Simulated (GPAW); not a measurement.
# Cost against accuracy in the optics of AlP, part 2 of 2

Settings are changed, step by step, from a base run on AlP. The cell comes from an older database entry, whose edges can differ from later determinations, mostly by under a per cent.

GPAW 26.7.0; DFT, PBE, plane-wave PAW (GPAW data sets), scalar-relativistic, RPA, optical limit.

So far. Step 7 (Broadening, 0.3 eV): ε∞ goes from 7.60 to 7.58, the main peak goes from 4.48 to 4.54 eV and the centre of weight of the strongest loss peak stays at 16.7 eV, at about the same cost with the bands' step included (this step alone took 5.7 s, against 5.9 s). Step 8 (Bootstrap kernel with scissors of 1 eV): ε∞ goes from 7.60 to 7.34 and the main peak goes from 4.48 to 5.30 eV, at about the same cost with the bands' step included (this step alone took 5.8 s, against 5.9 s).

The database entry behind the starting cell differs from later determinations by our own check (0.1 to 0.3 % short, probably kX units), so it need not match the best structure at ambient conditions.

## Step 9: Coarser mesh, 8×8×8

The spectrum is a sum over the zone, so the mesh is the first thing to converge.

This step: DFT, PBE, plane-wave PAW (GPAW data sets), scalar-relativistic, bands at fixed density (GPAW 26.7.0).

Input file nscf.py:

```python
from ase.dft.bandgap import bandgap
from gpaw import GPAW, FermiDirac

calc = GPAW('gs.gpw').fixed_density(kpts={'size': (8, 8, 8), 'gamma': True}, nbands=32, convergence={'bands': 26},
                                    occupations=FermiDirac(0.001), txt='nscf.txt')
print('gap (eV)', bandgap(calc, output=None)[0])
print('direct gap (eV)', bandgap(calc, direct=True, output=None)[0])
print('top band over the Fermi level (eV)', min(calc.get_eigenvalues(kpt=k)[25] for k in range(len(calc.get_ibz_k_points()))) - calc.get_fermi_level())
calc.write('full.gpw', mode='all')
```

Started as:

```
$ OMP_NUM_THREADS=1 python nscf.py
```

Numbers of over 12 decimals in the logs are rounded to 6 here.

Output:

```text
Diagonalizing LCAO Hamiltonian
Converting LCAO to pw mode
convergence criteria:
- Maximum integral of absolute [eigenst]ate change: 4e-08 eV^2 / valence electron
maximum number of iterations: 150

SCF iterations
|iter     |      energy | eigst |  dens |
|iter:   1||             | +3.43 |       |
|iter:   2||             | +1.69 |       |
|iter:   3||             | -0.45 |       |
[...]
|iter:   7||             | -6.18 |       |
|iter:   8||             | -7.17 |       |
|iter:   9||             | -7.74c|       |
SCF steps: 9
  __  _  _
 | _ |_)|_||  |
 |__||  | ||/\| - 26.7.0

Versions:
  Python: 3.12.14
  ASE:    3.29.0
  Numpy:  2.5.5
  Scipy:  1.18.1
  Libxc:  7.0.0

Input parameters:
  mode=PW(ecut=450.000000),
  convergence={'bands': 26},
  gpts=array([20, 20, 20]),
  kpts=MonkhorstPack(size=(8, 8, 8), gamma=True),
  maxiter=150,
  nbands=32,
  occupations=Occupations(name='fermi-dirac', width=0.001, fixmagmom=False),
  parallel={},
  xc=XC(name='PBE')

--- standard output ---
gap (eV) 1.566568
direct gap (eV) 3.343292
top band over the Fermi level (eV) 28.354092
```

It took 10 s on 1 thread of Arm Neoverse V2, shared host; peak memory 0.15 GiB.

Against step 3 (now k-mesh 8×8×8), the gap on the k-mesh stays at 1.57 eV.

## Step 10: Dielectric function on the coarser mesh, 8×8×8

A change of the response mesh tests the sum over the zone.

This step: DFT, PBE, plane-wave PAW (GPAW data sets), scalar-relativistic, RPA, optical limit (GPAW 26.7.0).

Input file df.py:

```python
from gpaw.response.df import DielectricFunction

df = DielectricFunction('full.gpw', frequencies={'type': 'nonlinear', 'domega0': 0.03, 'omega2': 8},
                        ecut=50,
                        eta=0.15,
                        nbands=26,
                        txt='df.txt')
for direction in ['x']:
    df.get_dielectric_function(xc='RPA', direction=direction, filename=f'df_{direction}.csv')
```

Started as:

```
$ OMP_NUM_THREADS=1 python df.py
```

Output:

```text
Using integrator: PointIntegrator
NonLinearFrequencyDescriptor(from 0.000 to 44.848 eV, 451 points)
Nonperiodic BCs:  [False False False]
Using integrator: PointIntegrator
NonLinearFrequencyDescriptor(from 0.000 to 44.848 eV, 451 points)
Nonperiodic BCs:  [False False False]

Calculating chi0 body with:
    Ground state adapter containing:
    Number of spins: 1
    Number of kpoints: 512
    Number of irreducible kpoints: 29
    Number of completely occupied states: 4
    Number of partially occupied states: 4

    Linear response parametrization:
    q_c: [0.0, 0.0, 0.0]
[...]
Calculating chi0 optical extensions with:
    Ground state adapter containing:
    Number of spins: 1
    Number of kpoints: 512
    Number of irreducible kpoints: 29
    Number of completely occupied states: 4
    Number of partially occupied states: 4

    Linear response parametrization:
    Number of frequency points: 451
    Planewave cutoff: 50.0
    Number of bands: 26
    Number of planewaves: 27
    Broadening (eta): 0.15
Integrating chi0 head and wings.

Symmetries of q_c:
    Direct symmetries (Uq -> q): 24
    Indirect symmetries (TUq -> q): 24
In total 48 allowed symmetries.

29 groups of equivalent kpoints. 94.3359375% reduction.

Integral kind: spectral function wings
```

It took 2.4 s on 1 thread; peak memory 0.21 GiB.

This step gave:

- electronic dielectric constant ε∞, mean over x, y and z (by symmetry where fewer were run): 7.801
- centre of weight of the strongest loss peak in the window: 16.79 eV

The sum runs over mesh points 0.25 Å⁻¹ apart with no interpolation, so peaks are partly noise of the mesh and static values carry its error.

The Im ε has structure finer than the step of the table below, so its rows give means over 1 eV, whole bins alone (the curve runs from 0 to 19.9 eV). Peaks (eV: height): base run 4.5: 22.5; dielectric function on the coarser mesh, 8×8×8 4.5: 27.7, 5.6: 13.1.

The runs together. The Im ε by photon energy; means over each step:

```tsv
photon energy (eV)	base run	dielectric function on the coarser mesh, 8×8×8
1	0.0908	0.0990
2	0.260	0.294
3	1.11	1.68
4	12.6	14.6
5	15.6	12.3
6	9.31	10.8
7	5.04	5.60
8	3.37	2.49
9	2.33	2.51
10	1.69	1.85
11	1.18	1.17
12	0.754	0.768
13	0.599	0.533
14	0.413	0.464
15	0.347	0.374
16	0.319	0.291
17	0.307	0.305
18	0.248	0.239
19	0.189	0.218
```

ε∞ goes from 7.60 to 7.80 and the centre of weight of the strongest loss peak goes from 16.7 to 16.8 eV, in 23 % of the base run's time with the bands' step included (this step alone took 2.4 s, against 5.9 s).

## Step 11: Cost and result

Times include the step that made the bands; memory is that of the last step alone.

Times are for 1 thread of Arm Neoverse V2, shared host. The series side by side:

```tsv
no.	run	electronic dielectric constant ε∞, mean over x, y and z (by symmetry where fewer were run)	time	memory (GiB)
1	dielectric function, RPA	7.601	54 s	0.22
2	tetrahedron sum	7.540	56 s	0.22
3	local-field cutoff, 15 eV	8.638	53 s	0.21
4	broadening, 0.3 eV	7.583	53 s	0.22
5	bootstrap kernel with scissors of 1 eV	7.336	53 s	0.22
6	dielectric function on the coarser mesh, 8×8×8 (k not converged)	7.801	13 s	0.21
```

## Step 12: Summary of results

| Quantity | Value |
| --- | --- |
| electronic dielectric constant ε∞, mean over x, y and z (by symmetry where fewer were run) (RPA) | 7.60 |
| main peak of Im epsilon, first axis | 4.48 eV |
| centre of weight of the strongest loss peak in the window, first axis | 16.7 eV |

What this shows: ε∞ moves most in “local-field cutoff, 15 eV” (+14 %), “bootstrap kernel with scissors of 1 eV” (-3 %) and “dielectric function on the coarser mesh, 8×8×8” (+3 %). It changes by under 1 % in “tetrahedron sum” and “broadening, 0.3 eV”. On the mesh the gap is 1.57 eV and the least direct gap 3.34 eV, so on this mesh the band edges lie at different points. Across the runs of step 11 the electronic dielectric constant ε∞, mean over x, y and z (by symmetry where fewer were run) runs from 7.34 (bootstrap kernel with scissors of 1 eV) to 8.64 (local-field cutoff, 15 eV), while the wall time spans a factor of 4.5. In the base spectrum excitons and phonon-assisted transitions are missing; PBE gaps are as a rule too small, which pulls the onset down and ε∞ up. Long-range and bootstrap kernels model the attraction of electron and hole only roughly. The sum runs over mesh points, so small or evenly spaced maxima can still be ripples of the mesh. Besides steps told in other documents, this task had 1 run with a known fault of program or setting; those not told in a step above aren't shown.

[Machine, clock and banner lines and Python warnings are left out of the logs.]

[Logs are printed without paths, hosts, clocks, repeated set-up lines and the standing remarks that a program may print on its own settings, such as how far it seeks lower states.]

[Hosts, paths, dates, database ids (printed as entryN), source tags and the programs' standing remarks are cut or masked in the printed files.]
